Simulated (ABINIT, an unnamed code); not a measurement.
**A GW chain in ABINIT: LiBr (P6_3mc)**

Aim: the G0W0 gap of LiBr (P6_3mc) on LDA, step by step.

Main program and level: ABINIT 10.8.3; LDA and many-body steps on it, plane waves.

## 1. Set-up

Symmetry: P6_3mc, No. 186, hexagonal system. The conventional cell has a = 4.140 Å, b = 4.140 Å, c = 6.693 Å, α = 90.00°, β = 90.00°, γ = 120.00°. Nearest to Li lie 4 Br at 2.52 to 2.54 Å. Nearest to Br lie 4 Li at 2.52 to 2.54 Å. Farther neighbours and most contacts between anions are not listed.

The cell and positions are those that the Materials Project relaxed with its own functionals (PBE, PBE+U or r2SCAN), kept fixed. This is not the form that LiBr usually takes at ambient conditions.

## 2. Ground state

This step: ABINIT 10.8.3; DFT, LDA, plane waves, norm-conserving pseudopotentials.

The ground-state density comes first.

run.abi reads:

```
acell 3*1.0 Angstrom
rprim 
  4.139870978409 -0.000000000002 0.000000000000
  -2.069935489203 3.585233435693 0.000000000000
  0.000000000000 0.000000000000 6.693291490000
ntypat 2
znucl 3 35
natom 4
typat 1 1 2 2
xred 
  0.666666666667 0.333333333333 0.876875240000
  0.333333333333 0.666666666667 0.376875240000
  0.666666666667 0.333333333333 0.498122760000
  0.333333333333 0.666666666667 0.998122760000
pp_dirpath "pseudos"
pseudos "Li.upf, Br.upf"
ecut 33
ngkpt 6 6 4
nshiftk 1
shiftk 0 0 0
kptopt 1
chksymbreak 0
nband 16
occopt 1
tolvrs 1e-10
nstep 60
prtwf 0
optforces 0
optstress 0
indata_prefix "in"
outdata_prefix "out"
tmpdata_prefix "tmp"
```

Command:

```console
$ OMP_NUM_THREADS=1 mpirun -n 4 abinit run.abi > log
```

Numbers of over 12 decimals in the logs are rounded to 6 here.

What it wrote:

```text
.Version 10.8.3 of ABINIT. v10.8.2 released Aug 2026.

 Symmetries : space group P6_3 m c (#186); Bravais hP (primitive hexag.)
================================================================================
 Values of the parameters that define the memory need of the present run
     intxc =       0    ionmov =       0      iscf =       7    lmnmax =       6
     lnmax =       6     mgfft =      72  mpssoang =       3    mqgrid =    3271
     natom =       4  nloc_mem =       1    nspden =       1   nspinor =       1
    nsppol =       1      nsym =      12    n1xccc =    2501    ntypat =       2
    occopt =       1   xclevel =       1
-    mband =          16        mffmem =           1         mkmem =           6
       mpw =        6102          nfft =      145800          nkpt =          21
================================================================================
  Rough estimation (10% accuracy) of disk space for files :
================================================================================

--------------------------------------------------------------------------------
------------- Echo of variables that govern the present computation ------------
--------------------------------------------------------------------------------
 -outvars: echo values of preprocessed input variables --------
            acell      1.8897261259E+00  1.8897261259E+00  1.8897261259E+00 Bohr

      chksymbreak           0
             ecut      3.30000000E+01 Hartree
-          fftalg         312

              ixc       -1012
              kpt      0.00000000E+00  0.00000000E+00  0.00000000E+00
                       1.66666667E-01  0.00000000E+00  0.00000000E+00
                       3.33333333E-01  0.00000000E+00  0.00000000E+00
                       5.00000000E-01  0.00000000E+00  0.00000000E+00
                       1.66666667E-01  1.66666667E-01  0.00000000E+00
                       3.33333333E-01  1.66666667E-01  0.00000000E+00
                       3.33333333E-01  3.33333333E-01  0.00000000E+00
                       0.00000000E+00  0.00000000E+00  2.50000000E-01
                       1.66666667E-01  0.00000000E+00  2.50000000E-01
   [... 10 further rows ...]
                       3.33333333E-01  1.66666667E-01  5.00000000E-01
                       3.33333333E-01  3.33333333E-01  5.00000000E-01
         kptrlatt        6    0    0      0    6    0      0    0    4
          kptrlen      4.69393341E+01
P           mkmem           6
            natom           4
            nband          16
            ngfft          45      45      72
             nkpt          21
            nstep          60
             nsym          12
           ntypat           2
              occ      2.000000  2.000000  2.000000  2.000000  2.000000  2.000000
                       2.000000  2.000000  2.000000  2.000000  0.000000  0.000000
                       0.000000  0.000000  0.000000  0.000000
        optforces           0
        optstress           0
            prtwf           0
            rprim      4.1398709784E+00 -2.0000000000E-12  0.0000000000E+00
[...]
spgroup         186

           tolvrs      1.00000000E-10

             xred      6.6666666667E-01  3.3333333333E-01  8.7687524000E-01
[...]
znucl        3.00000   35.00000

================================================================================

 chkinp: Checking input parameters for consistency.

================================================================================
== DATASET  1 ==================================================================
-   mpi_nproc: 4, omp_nthreads: 1 (-1 if OMP is not activated)

--- !DatasetInfo
iteration_state: {dtset: 1, }
dimensions: {natom: 4, nkpt: 21, mband: 16, nsppol: 1, nspinor: 1, nspden: 1, mpw: 6102, }
cutoff_energies: {ecut:  33.0, pawecutdg:  -1.0, }
electrons: {nelect:   2.00000000E+01, charge:   0.00000000E+00, occopt:   1.00000000E+00, tsmear:   1.00000000E-02, }

 Real(R)+Recip(G) space primitive vectors, cartesian coordinates (Bohr,Bohr^-1):
 R(1)=  7.8232223  0.0000000  0.0000000  G(1)=  0.1278246  0.0737995  0.0000000
 R(2)= -3.9116112  6.7751093  0.0000000  G(2)=  0.0000000  0.1475991  0.0000000
 R(3)=  0.0000000  0.0000000 12.6484878  G(3)=  0.0000000  0.0000000  0.0790608
 Unit cell volume ucvol=  6.7041016E+02 bohr^3
 Angles (23,13,12)=  9.00000000E+01  9.00000000E+01  1.20000000E+02 degrees

 getcut: wavevector=  0.0000  0.0000  0.0000  ngfft=  45  45  72
         ecut(hartree)=     33.000   => boxcut(ratio)=   2.17493

--- Pseudopotential description ------------------------------------------------
- Li Generated using ONCVPSP code by D. R. Hamann
-  3.00000   3.00000  180309                  znucl, zion, pspdat
12 -1012 1 -1 1944                            pspcod,pspxc,lmax,lloc,mmax
     nproj     2     2     0
  pspatm : epsatm=    2.61415252
         --- l  ekb(1:nproj) -->
[...]
pspatm: atomic psp has been read  and splines computed

- Br Generated using ONCVPSP code by D. R. Hamann
- 35.00000   7.00000  180309                  znucl, zion, pspdat
12 -1012 2 -1 1084                            pspcod,pspxc,lmax,lloc,mmax
     nproj     2     2     2
  pspatm : epsatm=   10.24179696
         --- l  ekb(1:nproj) -->
[...]
pspatm: atomic psp has been read  and splines computed

   5.14237979E+02                                ecore*ucvol(ha*bohr**3)
--------------------------------------------------------------------------------

_setup2: Arith. and geom. avg. npw (full set) are    6071.243    6071.232

================================================================================

--- !BeginCycle
iteration_state: {dtset: 1, }
solver: {iscf: 7, nstep: 60, nline: 4, wfoptalg: 0, }
tolerances: {tolvrs: 1.00E-10, }

     iter   Etot(hartree)      deltaE(h)  residm     vres2
 ETOT  1  -45.994863303141    -4.599E+01 5.530E-02 3.669E+01
 ETOT  2  -46.025474252945    -3.061E-02 1.065E-03 2.214E+00
 ETOT  3  -46.025802125325    -3.279E-04 2.752E-04 5.830E-02
 ETOT  4  -46.025805007698    -2.882E-06 2.010E-04 4.346E-03
 ETOT  5  -46.025805171456    -1.638E-07 1.237E-04 2.347E-04
 ETOT  6  -46.025805179995    -8.539E-09 1.352E-04 8.517E-06
 ETOT  7  -46.025805180161    -1.656E-10 7.203E-05 3.848E-07
 ETOT  8  -46.025805180177    -1.605E-11 9.753E-05 1.397E-08
 ETOT  9  -46.025805180178    -1.329E-12 7.731E-05 6.615E-10
 ETOT 10  -46.025805180177     1.208E-12 1.658E-04 2.911E-11

 At SCF step   10       vres2   =  2.91E-11 < tolvrs=  1.00E-10 =>converged.

--- !ResultsGS
iteration_state: {dtset: 1, }
comment   : Summary of ground state results
lattice_vectors:
- [  7.8232223,  -0.0000000,   0.0000000, ]
- [ -3.9116112,   6.7751093,   0.0000000, ]
- [  0.0000000,   0.0000000,  12.6484878, ]
lattice_lengths: [   7.82322,    7.82322,   12.64849, ]
lattice_angles: [ 90.000,  90.000, 120.000, ] # degrees, (23, 13, 12)
lattice_volume:   6.7041016E+02
convergence: {deltae:  1.208E-12, res2:  2.911E-11, residm:  1.658E-04, diffor:  0.000E+00, }
etotal    :  -4.60258052E+01
entropy   :   0.00000000E+00
fermie    :  -3.84815354E-02
cartesian_stress_tensor: null
pressure_GPa: null
xred      :
- [  6.6667E-01,   3.3333E-01,   8.7688E-01, Li]
- [  3.3333E-01,   6.6667E-01,   3.7688E-01, Li]
- [  6.6667E-01,   3.3333E-01,   4.9812E-01, Br]
- [  3.3333E-01,   6.6667E-01,   9.9812E-01, Br]
cartesian_forces: null
force_length_stats: {min: null, max: null, mean: null, }

 Integrated electronic density in atomic spheres:
 ------------------------------------------------
 Atom  Sphere_radius  Integrated_density
[...]
4        2.00000          4.25652249
================================================================================

 ----iterations are completed or convergence reached----

 Mean square residual over all n,k,spin=   82.440E-08; max=  16.579E-05
 reduced coordinates (array xred) for    4 atoms
       0.666666666667      0.333333333333      0.876875240000
       0.333333333333      0.666666666667      0.376875240000
       0.666666666667      0.333333333333      0.498122760000
       0.333333333333      0.666666666667      0.998122760000
 rms dE/dt=  0.0000E+00; max dE/dt=  0.0000E+00; dE/dt below (all hartree)
    1       0.000000000000      0.000000000000      0.000000000000
    2       0.000000000000      0.000000000000      0.000000000000
    3       0.000000000000      0.000000000000      0.000000000000
    4       0.000000000000      0.000000000000      0.000000000000

 cartesian coordinates (angstrom) at end:
    1      2.069935     1.195078     5.869182
    2      1e-12     2.390156     2.522536
    3      2.069935     1.195078     3.334081
    4      1e-12     2.390156     6.680727
 length scales=  1.889726125908  1.889726125908  1.889726125908 bohr
              =  1.000000000000  1.000000000000  1.000000000000 angstroms
 prteigrs : about to open file out_EIG
 Fermi (or HOMO) energy (hartree) =  -0.03848   Average Vxc (hartree)=  -0.29564
 Eigenvalues (hartree) for nkpt=  21  k points:
 kpt#   1, nband= 16, wtk=  0.00694, kpt=  0.0000  0.0000  0.0000 (reduced coord)
  -1.60589   -1.60586   -0.51478   -0.50515   -0.12017   -0.05305   -0.05305   -0.04002
  -0.04002   -0.03848    0.13181    0.20650    0.27184    0.27184    0.28569    0.30693
 prteigrs : prtvol=0 or 1, do not print more k-points.

--- !EnergyTerms
iteration_state     : {dtset: 1, }
comment             : Components of total free energy in Hartree
kinetic             :  1.90466001894544E+01
hartree             :  8.30300635053214E+00
xc                  : -1.35678056195350E+01
Ewald energy        : -2.71366649650798E+01
psp_core            :  7.67049804408485E-01
local_psp           : -2.90743041647815E+01
non_local_psp       : -4.36368677517544E+00
total_energy        : -4.60258051801767E+01
total_energy_eV     : -1.25242596204006E+03
band_energy         : -9.35416358847164E+00

== END DATASET(S) ==============================================================
================================================================================

 -outvars: echo values of variables after computation  --------
           etotal     -4.6025805180E+01
            nband          16
             nkpt          21
          spgroup         186
 [... the other variables as echoed above ...]

 Calculation completed.
```

Elapsed: 24 s, on 4 MPI ranks of Arm Neoverse V1, shared host; peak memory 0.38 GiB; 96 s of CPU time.

This step gave:

```
total energy               : -1252.4260 eV
gap                        : 4.634 eV
k of the valence top       : 0, 0, 0
k of the conduction bottom : 0, 0, 0
least direct gap           : 4.634 eV
```

The gap is direct, at Γ.

(Part 1 of 3 ends here.)

[Paths, hosts, dates, memory and timing lines, banners, echoed tables and standing remarks are left out of the program output.]

[Logs are printed without paths, hosts, clocks, repeated set-up lines and the standing remarks that a program may print on its own settings, such as how far it seeks lower states.]

[Runs of the session that timed out or met a known fault of the program may be left out.]

[Hosts, paths, dates, database ids (printed as entryN), source tags and the programs' standing remarks are cut or masked in the printed files.]

[G0W0 gaps are taken among the corrected bands and points alone; a level outside them can change the order at an edge.]

[Where the unnamed code stands beside ABINIT at settings called matched, ABINIT's density can come from a denser mesh and the files from another edition; pairs whose starting gaps differed by over 0.03 eV were left out, so agreement reads better than it is.]
